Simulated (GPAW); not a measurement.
Planning a run of GPAW 26.7.0 on LiF (Griceite). The input:

```python
import json
import numpy as np
from gpaw.mpi import world
from gpaw.response.g0w0 import G0W0

gw = G0W0('full.gpw',
    filename='gw',
    kpts=[0],
    bands=(2, 6),
    ecut=105,
    nbands=39,
    integrate_gamma='WS',
    ppa=True,
    xc='rALDA',
    fxc_mode='GWG')
gw.calculate()
res = {mode: {k: v for k, v in r.items() if k != 'sigma_eskwn'}
       for mode, r in gw.all_results.items()}

if world.rank == 0:
    with open('result.json', 'w') as f:
        json.dump(res, f, default=lambda x: x.tolist())
```

```sh
mpirun -n 4 gpaw python run.py
```

The stored states that it reads are on a 8×8×8 mesh. The structure is cubic, space group Fm-3m (No. 225). The conventional cell has a = 4.028 Å, b = 4.028 Å, c = 4.028 Å, α = 90.00°, β = 90.00°, γ = 90.00°. Li has 6 F at 2.01 Å nearest. Nearest to F lie 6 Li at 2.01 Å. Farther neighbours and most contacts between anions are not listed.

How long will it take on 4 MPI ranks of Intel Xeon 6975P-C (Granite Rapids), shared host, and how much memory?

It took 38 s; on shared hardware allow 19 s to 76 s. Peak host memory was 0.99 GiB.

The screening grows as filled bands × empty bands × pairs of k points, times the square of the screening basis for the matrix.

[Paths, hosts, dates, memory and timing lines, banners, echoed tables and standing remarks are left out of the program output.]

[Logs are printed without paths, hosts, clocks, repeated set-up lines and the standing remarks that a program may print on its own settings, such as how far it seeks lower states.]

[Runs of the session that timed out or met a known fault of the program may be left out.]

[Hosts, paths, dates, database ids (printed as entryN), source tags and the programs' standing remarks are cut or masked in the printed files.]
